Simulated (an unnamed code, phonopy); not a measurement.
Entries from a set of simulations; values are calculated unless marked as measured.

### TePb (Fm-3m): phonons against volume

It takes space group Fm-3m (No. 225, cubic). Conventional cell: a = 6.380 Å, b = 6.380 Å, c = 6.380 Å, α = 90.00°, β = 90.00°, γ = 90.00°. Nearest to Te lie 6 Pb at 3.19 Å. Nearest to Pb lie 6 Te at 3.19 Å. Farther neighbours and most contacts between anions are not listed.

```yaml
method: DFT LDA, scalar-relativistic, plane waves, PAW
program: the unnamed code and phonopy 4.10.0
settings_of_one_run: cutoff 420 eV, 12×12×12 k-mesh, fixed occupations, 4×4×4 q-mesh
cost: 15 runs, 43 min in all on 4 threads of Arm Neoverse V2, shared host (the runs of this entry)
notes: In doubt: the program warns that the response may not be converged on this k-mesh (unnamed code), which bears on the force constants and all frequencies. The program’s warnings: field response mesh resolution. The log warns that the k-mesh is coarse for the response calculation and asks for a check on a denser one.
volume_expansion_coefficient_at_300_k: 61.75 1e-6/K
isothermal_bulk_modulus_at_300_k: 41.88 GPa
c_p_at_300_k: 25.66 J/mol-atom/K
grueneisen_parameter_at_300_k: 2.083
mean_mode_grueneisen_parameter_at_300_k: 1.92
```

Near room temperature TePb expands by 61.8 × 10⁻⁶/K in volume by LDA, with C_P = 25.7 J/(mol K) per mole of atoms and B_T = 41.9 GPa. The table stops at 575 K because beyond it the fitted volume comes within 1 % of the largest computed cell, where the fit loses its support.

[Logs are printed without paths, hosts, clocks, repeated set-up lines and the standing remarks that a program may print on its own settings, such as how far it seeks lower states.]

[Hosts, paths, dates, database ids (printed as entryN), source tags and the programs' standing remarks are cut or masked in the printed files.]

[A step with changed settings may run another functional than the one named; its input shows which.]
